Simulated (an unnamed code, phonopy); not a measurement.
## AlP: optical frequency at Gamma without the LO-TO term against V/V0, fitted and tested on a withheld row

The database entry behind the starting cell differs from later determinations by our own check (0.1 to 0.3 % short, probably kX units), so it need not match the best structure at ambient conditions.

System: AlP, 1 Al and 1 P in the cell, space group F-43m. Cell as run: a = 3.842, b = 3.842, c = 3.842 Å, angles 60.0, 60.0, 60.0°, 2 atoms. From the study “AlP (F-43m): a volume series of phonon spectra”.

Method: DFT LDA, scalar-relativistic, plane waves, PAW (unnamed code). Settings shared by all rows: cutoff 420 eV. The log warns that the k-mesh is coarse for the response calculation and asks for a check on a denser one.

The table, with one value held back:

```csv
V/V0,optical frequency at Gamma without the LO-TO term (cm⁻¹)
0.97,456.71
0.985,448.35
1,440.24
1.015,432.37
1.03,?
1.05,414.86
```

What optical frequency at Gamma without the LO-TO term should the row at V/V0 = 1.03 hold? Fit a suitable law to the other rows.

**Law.** A mode with a constant Grüneisen parameter γ obeys ln ω = const − γ ln V, a straight line in u = ln(V/1.015). In symbols, ln ω = c0 + c1 u, with optical frequency at Gamma without the LO-TO term in cm⁻¹.

**Fit.** Least squares on 5 rows: the means are -0.0112674 for u and 6.08282 for ln ω; the sums about the means are Sxx = 0.00369282 and Sxy = -0.00447948. So c1 = Sxy/Sxx = -1.213 and c0 = 6.08282 − c1 × (-0.0112674) = 6.06915.

```csv
V/V0,u,ln ω,computed,fit,computed − fit
0.97,-0.045348,6.1240,456.71,456.760,-0.050
0.985,-0.030002,6.1056,448.35,448.336,0.014
1,-0.014889,6.0873,440.24,440.192,0.048
1.015,0,6.0693,432.37,432.313,0.057
1.05,0.033902,6.0279,414.86,414.896,-0.036
```

The slope gives γ = −c1 = 1.21: the frequency falls as the cell expands.

**Prediction.** At V/V0 = 1.03, u = 0.01467, the fit gives ln ω = 6.0514, so the law predicts 424.688 cm⁻¹. The computed value is 424.72 cm⁻¹, 0.032 above the prediction (under 0.1 % of it). The row lies between fitted rows, so this is an interpolation.

Wall times in the study that this comes from, which may hold more runs than are used here (unnamed code, LDA, AlP, 2 atoms, cutoff 420 eV), all on 4 threads of Arm Neoverse V2, shared host:

| run | k-mesh | q-mesh | runs | wall time |
| --- | --- | --- | --- | --- |
| SCF | 6×6×6 | – | 1 | 0.74 s |
| cell relaxation | 8×8×8 | – | 2 | 1.2 to 1.4 s each |
| DFPT phonons | 8×8×8 | 4×4×4 | 6 | 27 to 31 s each |
| SCF | 8×8×8 | – | 5 | 0.37 to 0.84 s each |

[Logs are printed without paths, hosts, clocks, repeated set-up lines and the standing remarks that a program may print on its own settings, such as how far it seeks lower states.]

[Hosts, paths, dates, database ids (printed as entryN), source tags and the programs' standing remarks are cut or masked in the printed files.]

[A step with changed settings may run another functional than the one named; its input shows which.]
